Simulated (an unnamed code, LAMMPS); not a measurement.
## C in place of B at several sites of glassy B2O3 (130 atoms)

At which site of glassy B2O3 (130 atoms) does C in place of B cost least, and what about the site decides it?

Calculated with the unnamed code; Kohn-Sham DFT, RPBE, PAW (set soft_2), plane waves.

**1. Starting point**

The cell holds 130 atoms: 52 B and 78 O. Its edges and angles: a = 11.435 Å, b = 11.435 Å, c = 11.435 Å, α = 90.0°, β = 90.0°, γ = 90.0°. 130 atoms (52 B, 78 O) placed at random at 1.93 g/cm³, melted at 3000 K for 20 ps at fixed volume with the Buckingham and Coulomb pair potential of Guillot and Sator (Geochim. Cosmochim. Acta 71, 1249 (2007)) with the boron terms of Wang et al. (J. Non-Cryst. Solids 498, 294 (2018)). Quenched from 3000 K to 300 K at 20 K/ps and fixed volume, held 10 ps at zero pressure.

Limits known from the start: The quench rate of 20 K/ps is orders of magnitude faster than experiment, which tends to freeze in extra defects. The network of bonds at the start is that of the classical potential that made the cell, and needn't be the one that DFT or experiment would give. Only the Γ point is sampled, in a cell whose shortest periodic width is 11 Å.

**2. Single point at the start**

A single point comes first, to see the forces before anything moves.

input.yaml reads:

```yaml
crystal:
  lattice:
    - [11.43473, 0.0, 0.0]
    - [0.0, 11.43473, 0.0]
    - [0.0, 0.0, 11.43473]
  atoms:
    - { symbol: B, position: [0.53157, 0.69807, 0.9428] }
    - { symbol: B, position: [0.41129, 0.26164, 0.58626] }
    - { symbol: B, position: [0.25368, 0.58442, 0.52207] }
    - { symbol: B, position: [0.73033, 0.25483, 0.9131] }
    - { symbol: B, position: [0.14759, 0.15471, 0.22278] }
    - { symbol: B, position: [0.92768, 0.71579, 0.02254] }
    - { symbol: B, position: [0.8754, 0.60417, 0.4288] }
    - { symbol: B, position: [0.73578, 0.30276, 0.37642] }
    - { symbol: B, position: [0.61278, 0.9693, 0.81737] }
    - { symbol: B, position: [0.29434, 0.79631, 0.61311] }
    - { symbol: B, position: [0.80573, 0.47371, 0.87691] }
    - { symbol: B, position: [0.39316, 0.40672, 0.19874] }
    - { symbol: B, position: [0.07799, 0.38628, 0.21321] }
    - { symbol: B, position: [0.6718, 0.41565, 0.17052] }
    - { symbol: B, position: [0.86299, 0.09427, 0.36326] }
    - { symbol: B, position: [0.52931, 0.03542, 0.21778] }
    - { symbol: B, position: [0.00802, 0.37137, 0.94091] }
    - { symbol: B, position: [0.43708, 0.04875, 0.94767] }
    - { symbol: B, position: [0.00376, 0.98661, 0.8044] }
    - { symbol: B, position: [0.14312, 0.80065, 0.35249] }
    - { symbol: B, position: [0.97275, 0.14366, 0.98168] }
    - { symbol: B, position: [0.91886, 0.91823, 0.23024] }
    - { symbol: B, position: [0.57325, 0.81924, 0.15] }
    - { symbol: B, position: [0.19616, 0.37269, 0.58238] }
    - { symbol: B, position: [0.45348, 0.08024, 0.42905] }
    - { symbol: B, position: [0.71159, 0.09662, 0.08614] }
    - { symbol: B, position: [0.10164, 0.01017, 0.40868] }
    - { symbol: B, position: [0.07556, 0.96671, 0.08021] }
    - { symbol: B, position: [0.36462, 0.7729, 0.29825] }
    - { symbol: B, position: [0.26062, 0.67339, 0.89793] }
    - { symbol: B, position: [0.07823, 0.56942, 0.33079] }
    - { symbol: B, position: [0.63415, 0.42428, 0.54829] }
    [... 92 atom lines left out ...]
    - { symbol: O, position: [0.099, 0.32128, 0.63843] }
    - { symbol: O, position: [0.76868, 0.56968, 0.81298] }
    - { symbol: O, position: [0.01343, 0.89694, 0.15765] }
    - { symbol: O, position: [0.96886, 0.26192, 0.97454] }
    - { symbol: O, position: [0.09543, 0.02282, 0.73624] }
    - { symbol: O, position: [0.81487, 0.87275, 0.59238] }
kpoints:
  mp_grid: { grid: [1, 1, 1] }
hamiltonian:
  xc: rpbe
scf:
  occupations: { method: gaussian, width: 0.05 }
output:
  forces: true
```

Started as:

```bash
$ dft run input.yaml --threads 4 --pin off --max-ram 12288MiB --backend cpu --events-out ev --progress --plain --runs-dir out
```

Numbers of over 12 decimals in the logs are rounded to 6 here.

Log:

```text
[...]
Pseudopotentials: kind: paw
Pseudopotential: B, paw, valence charge 3, recommended cutoff 420 eV (normal), B.paw
Pseudopotential: O, paw, valence charge 6, recommended cutoff 420 eV (normal), O.paw
[... 5 lines on functional and potentials left out ...]
Crystal: 130 atoms, lattice volume = 1495.126 Å³
Basis set: ecut = 420 eV, 29279 PW (Γ), exchange–correlation on 160×160×160 points (8 copies of the dense FFT grid, shifted against one another)
Bands: 442, of which v1, the nominal top of the filled ones, is band 312 counted from 1 (311 counted from 0)
Symmetry: 1 space group operations
Space group: P1 (ITA 1), of the structure as read, at distance tolerance 1.1e-4 Å
k-points: 1
[... 7 lines on functional and potentials left out ...]
Initial density: superposition of atomic densities (neutral atoms: chi_scale 0, normalization atom), corrected by the library's trained network
Initial wavefunctions: pseudopotential atomic-orbital guess
[...]
SCF iter   1: F=—  HF=-52657.008964 eV  |F-HF|=—  |Δ(HF+E_count)|=         —  Δρ=4.21e-3  dr2=1.58e-1  ethr=1.77e-3  ⟨swp⟩=6.0  Hψ=1908  notcnv=0  defer=64
preconditioner: auto → Resta (q_TF=auto, 2.359 Å⁻¹)  ε∞=3.0  [insulator: Δε(μ)=4.966 eV  Ē_g=16.776 eV  σ=0.050 eV  W_gap=1.00  n_scr=340 (ndim 8)  ℏωp=24.0 eV  f_vac=0.181  D(μ)=0.00/eV (n_scr^D=0)  ε∞_Penn≈3.0]
SCF iter   2: F=—  HF=-52657.048909 eV  |F-HF|=—  |Δ(HF+E_count)|=   3.99e-2  Δρ=2.22e-3  dr2=3.83e-2  ethr=2.54e-5  ⟨swp⟩=2.0  Hψ=825  notcnv=0  defer=126
SCF iter   3: F=—  HF=-52657.070586 eV  |F-HF|=—  |Δ(HF+E_count)|=   2.17e-2  Δρ=8.14e-4  dr2=8.77e-3  ethr=6.14e-6  ⟨swp⟩=2.0  Hψ=554  notcnv=0  defer=45
automatic band count: iteration 3 solves 361 bands in place of 442: the levels show a gap, and the empty bands left out lie too high to hold charge; the band table lists the bands solved (type scf.n_extra_bands for more)
SCF iter   4: F=—  HF=-52657.070561 eV  |F-HF|=—  |Δ(HF+E_count)|=   2.47e-5  Δρ=1.82e-4  dr2=5.43e-4  ethr=1.41e-6  ⟨swp⟩=2.0  Hψ=574  notcnv=0  defer=45
SCF iter   5: F=—  HF=-52657.070950 eV  |F-HF|=—  |Δ(HF+E_count)|=   3.89e-4  Δρ=9.20e-5  dr2=9.98e-5  ethr=8.71e-8  ⟨swp⟩=2.0  Hψ=628  notcnv=0  defer=45
SCF iter   6: F=—  HF=-52657.070820 eV  |F-HF|=—  |Δ(HF+E_count)|=   1.30e-4  Δρ=3.05e-5  dr2=1.10e-5  ethr=1.60e-8  ⟨swp⟩=2.0  Hψ=673  notcnv=0  defer=45
SCF iter   7: F=—  HF=-52657.070824 eV  |F-HF|=—  |Δ(HF+E_count)|=   4.59e-6  Δρ=6.77e-6  dr2=7.21e-7  ethr=1.76e-9  ⟨swp⟩=2.0  Hψ=559  notcnv=0  defer=45
SCF iter   8: F=—  HF=-52657.070825 eV  |F-HF|=—  |Δ(HF+E_count)|=   5.58e-7  Δρ=4.82e-6  dr2=2.66e-7  ethr=1.60e-11  ⟨swp⟩=4.0  Hψ=1225  notcnv=0
SCF iter   9: F=-52657.070825 eV  HF=-52657.070825 eV  |F-HF|=7.89e-9  |Δ(HF+E_count)|=   5.23e-8  Δρ=1.08e-6  dr2=1.51e-8  ethr=1.60e-11  ⟨swp⟩=4.0  Hψ=1203  notcnv=0
SCF 1 converged in 9 iterations: F = -52657.070825 eV  dr2 = 1.51e-8
[...]
SCF converged after 9 iterations
Free energy (F): -52657.070825 eV
Harris-Foulkes:  -52657.070825 eV  (|F-HF|=7.89e-9)
Internal energy: -52657.070825 eV  (E = F + TS)
E sigma→0 (E₀):  -52657.070825 eV
Fermi energy:    4.057471 eV
--- Per-component energies (eV) ---
[...]
Σ components = -52657.070825   (vs F -52657.070825, Δ=0.00e0)
--- Forces (eV/Å), atoms counted from 1 ---
  atom   1  B      0.61487623    -0.70514934     0.61675521
  atom   2  B     -1.72225423     0.09139845     0.81622384
  atom   3  B      2.50051806    -0.07955296     0.32793874
  atom   4  B      1.56568244    -0.59110358    -0.84264757
[...]
atom 130  O     -1.12244912    -0.72380902    -0.25940670
  max |Σ_I F_I| component: 3.77e-5 eV/Å
```

Wall time 18 s (4 threads of Intel Xeon at 2.80GHz (Skylake/Cascade Lake), shared host); peak memory 2 GiB.

The r.m.s. force at the start is 0.86 eV/Å.

**3. Relaxation**

The atoms are relaxed in the fixed cell, aiming at the force tolerance of the input.

input.yaml reads:

```yaml
crystal:
  lattice:
    - [11.43473, 0.0, 0.0]
    - [0.0, 11.43473, 0.0]
    - [0.0, 0.0, 11.43473]
  atoms:
    [... the 130 atom lines of step 2 ...]
kpoints:
  mp_grid: { grid: [1, 1, 1] }
hamiltonian:
  xc: rpbe
scf:
  occupations: { method: gaussian, width: 0.05 }
output:
  forces: true
relax:
  f_tol: 0.05
  max_steps: 120
```

Log:

```text
[...]
Crystal: 130 atoms, lattice volume = 1495.126 Å³
Basis set: ecut = 420 eV, 29279 PW (Γ), exchange–correlation on 160×160×160 points (8 copies of the dense FFT grid, shifted against one another)
Bands: 442, of which v1, the nominal top of the filled ones, is band 312 counted from 1 (311 counted from 0)
Symmetry: 1 space group operations
[...]
k-points: 1
[...]
SCF iter   1: F=—  HF=-52657.008964 eV  |F-HF|=—  |Δ(HF+E_count)|=         —  Δρ=4.21e-3  dr2=1.58e-1  ethr=1.77e-3  ⟨swp⟩=6.0  Hψ=1908  notcnv=0  defer=64
[...]
SCF iter   5: F=—  HF=-52657.070806 eV  |F-HF|=—  |Δ(HF+E_count)|=   3.73e-4  Δρ=9.20e-5  dr2=9.95e-5  ethr=8.75e-8  ⟨swp⟩=2.0  Hψ=628  notcnv=0  defer=126
SCF iter   6: F=-52657.070820 eV  HF=-52657.070820 eV  |F-HF|=8.69e-8  |Δ(HF+E_count)|=   1.35e-5  Δρ=3.05e-5  dr2=1.10e-5  ethr=1.00e-8  ⟨swp⟩=4.0  Hψ=1187  notcnv=0
SCF 1 converged in 6 iterations: F = -52657.070820 eV  dr2 = 1.10e-5
[...]
relax step   1: F+E_penalty+E_count = -52657.07081970 eV  Δ(F+E_penalty+E_count) = +0.000e0 eV  max|allowed force component| = 3.409e0 eV/Å  Δτ_max = 0.0000 Å  (6 SCF iters, dr2 threshold 6.25e-5 eV, accepted)
[...]
relax step   2: F+E_penalty+E_count = -52663.08391992 eV  Δ(F+E_penalty+E_count) = -6.013e0 eV  max|allowed force component| = 1.696e0 eV/Å  Δτ_max = 0.1947 Å  (7 SCF iters, dr2 threshold 1.00e-4 eV, accepted)
[...]
relax step   3: F+E_penalty+E_count = -52666.52490527 eV  Δ(F+E_penalty+E_count) = -3.441e0 eV  max|allowed force component| = 9.460e-1 eV/Å  Δτ_max = 0.2000 Å  (7 SCF iters, dr2 threshold 1.00e-4 eV, accepted)
relax step   4: F+E_penalty+E_count = -52668.42616420 eV  Δ(F+E_penalty+E_count) = -1.901e0 eV  max|allowed force component| = 4.213e-1 eV/Å  Δτ_max = 0.1984 Å  (7 SCF iters, dr2 threshold 1.00e-4 eV, accepted)
relax step   5: F+E_penalty+E_count = -52669.42530452 eV  Δ(F+E_penalty+E_count) = -9.991e-1 eV  max|allowed force component| = 4.189e-1 eV/Å  Δτ_max = 0.2000 Å  (7 SCF iters, dr2 threshold 3.52e-5 eV, accepted)
relax step   6: F+E_penalty+E_count = -52670.06213296 eV  Δ(F+E_penalty+E_count) = -6.368e-1 eV  max|allowed force component| = 4.466e-1 eV/Å  Δτ_max = 0.1949 Å  (7 SCF iters, dr2 threshold 3.48e-5 eV, accepted)
relax step   7: F+E_penalty+E_count = -52670.47553816 eV  Δ(F+E_penalty+E_count) = -4.134e-1 eV  max|allowed force component| = 4.849e-1 eV/Å  Δτ_max = 0.2000 Å  (6 SCF iters, dr2 threshold 1.00e-4 eV, accepted)
relax step   8: F+E_penalty+E_count = -52670.83879134 eV  Δ(F+E_penalty+E_count) = -3.633e-1 eV  max|allowed force component| = 5.311e-1 eV/Å  Δτ_max = 0.2000 Å  (6 SCF iters, dr2 threshold 1.00e-4 eV, accepted)
relax step   9: F+E_penalty+E_count = -52671.24842624 eV  Δ(F+E_penalty+E_count) = -4.096e-1 eV  max|allowed force component| = 3.839e-1 eV/Å  Δτ_max = 0.2000 Å  (7 SCF iters, dr2 threshold 1.00e-4 eV, accepted)
relax step  10: F+E_penalty+E_count = -52671.55834165 eV  Δ(F+E_penalty+E_count) = -3.099e-1 eV  max|allowed force component| = 1.370e-1 eV/Å  Δτ_max = 0.2000 Å  (7 SCF iters, dr2 threshold 7.70e-5 eV, accepted)
relax step  11: F+E_penalty+E_count = -52671.71510238 eV  Δ(F+E_penalty+E_count) = -1.568e-1 eV  max|allowed force component| = 8.194e-2 eV/Å  Δτ_max = 0.2000 Å  (9 SCF iters, accepted)
relax step  12: F+E_penalty+E_count = -52671.75206711 eV  Δ(F+E_penalty+E_count) = -3.696e-2 eV  max|allowed force component| = 3.330e-1 eV/Å  Δτ_max = 0.1993 Å  (9 SCF iters, accepted)
relax step  13: F+E_penalty+E_count = -52671.60964958 eV  Δ(F+E_penalty+E_count) = +1.424e-1 eV  max|allowed force component| = 7.167e-1 eV/Å  Δτ_max = 0.1278 Å  (7 SCF iters, dr2 threshold 3.97e-5 eV, rejected (line search))
relax step  14: F+E_penalty+E_count = -52671.84327133 eV  Δ(F+E_penalty+E_count) = -9.120e-2 eV  max|allowed force component| = 1.217e-1 eV/Å  Δτ_max = 0.0639 Å  (9 SCF iters, accepted)
relax step  15: F+E_penalty+E_count = -52671.89574106 eV  Δ(F+E_penalty+E_count) = -5.247e-2 eV  max|allowed force component| = 6.052e-2 eV/Å  Δτ_max = 0.1000 Å  (9 SCF iters, accepted)
relax step  16: F+E_penalty+E_count = -52671.92509112 eV  Δ(F+E_penalty+E_count) = -2.935e-2 eV  max|allowed force component| = 2.310e-1 eV/Å  Δτ_max = 0.1463 Å  (9 SCF iters, accepted)
relax step  17: F+E_penalty+E_count = -52671.94395161 eV  Δ(F+E_penalty+E_count) = -1.886e-2 eV  max|allowed force component| = 5.070e-1 eV/Å  Δτ_max = 0.2000 Å  (7 SCF iters, dr2 threshold 1.32e-5 eV, accepted)
relax step  18: F+E_penalty+E_count = -52671.98643139 eV  Δ(F+E_penalty+E_count) = -4.248e-2 eV  max|allowed force component| = 1.054e-1 eV/Å  Δτ_max = 0.1072 Å  (6 SCF iters, dr2 threshold 1.00e-4 eV, accepted)
relax step  19: F+E_penalty+E_count = -52671.99132882 eV  Δ(F+E_penalty+E_count) = -4.897e-3 eV  max|allowed force component| = 5.309e-2 eV/Å  Δτ_max = 0.0594 Å  (8 SCF iters, accepted)
relax step  20: F+E_penalty+E_count = -52671.99200572 eV  Δ(F+E_penalty+E_count) = -6.769e-4 eV  max|allowed force component| = 5.372e-2 eV/Å  Δτ_max = 0.0338 Å  (7 SCF iters, accepted)
relax step  21: F+E_penalty+E_count = -52671.99114632 eV  Δ(F+E_penalty+E_count) = +8.594e-4 eV  max|allowed force component| = 7.845e-2 eV/Å  Δτ_max = 0.0637 Å  (8 SCF iters, rejected (line search))
[...]
relax step  22: F+E_penalty+E_count = -52671.99246613 eV  Δ(F+E_penalty+E_count) = -4.604e-4 eV  max|allowed force component| = 4.273e-2 eV/Å  Δτ_max = 0.0242 Å  (8 SCF iters, accepted)
SCF converged after 8 iterations
Free energy (F): -52671.992466 eV
[...]
Internal energy: -52671.992466 eV  (E = F + TS)
E sigma→0 (E₀):  -52671.992466 eV
Fermi energy:    3.946917 eV
[...]
Σ components = -52671.992466   (vs F -52671.992466, Δ=0.00e0)
--- Forces (eV/Å), atoms counted from 1 ---
  atom   1  B     -0.02797997    -0.02290497     0.00951477
  atom   2  B     -0.00716178     0.02249520     0.01516107
  atom   3  B     -0.01155340     0.01041769     0.01365806
  atom   4  B     -0.00467637    -0.00355009    -0.01104381
[...]
atom 130  O      0.00509323     0.00621474    -0.00507433
  max |Σ_I F_I| component: 3.19e-5 eV/Å
--- Relaxed structure (22 steps of the walk, 20 accepted, 0 SCFs on fresh bases) ---
  F+E_penalty+E_count = -52671.99246613 eV   max|allowed force component| = 4.273e-2 eV/Å
  atoms:
    - { symbol: B, position: [0.519809, 0.684927, 0.978592] }
    - { symbol: B, position: [0.415598, 0.247092, 0.615645] }
    - { symbol: B, position: [0.277975, 0.531295, 0.535142] }
    - { symbol: B, position: [0.749819, 0.224179, 0.880115] }
[...]
- { symbol: O, position: [0.786431, 0.898407, 0.628226] }
```

Elapsed: 5.8 min, on 4 threads; peak memory 2 GiB.

The relaxation converged after 22 steps, 14.9 eV below its start, with a largest force component of 0.043 eV/Å.

[end of part 1 of 3]

[Logs are printed without paths, hosts, clocks, repeated set-up lines and the standing remarks that a program may print on its own settings, such as how far it seeks lower states.]

[Hosts, paths, dates, database ids (printed as entryN), source tags and the programs' standing remarks are cut or masked in the printed files.]
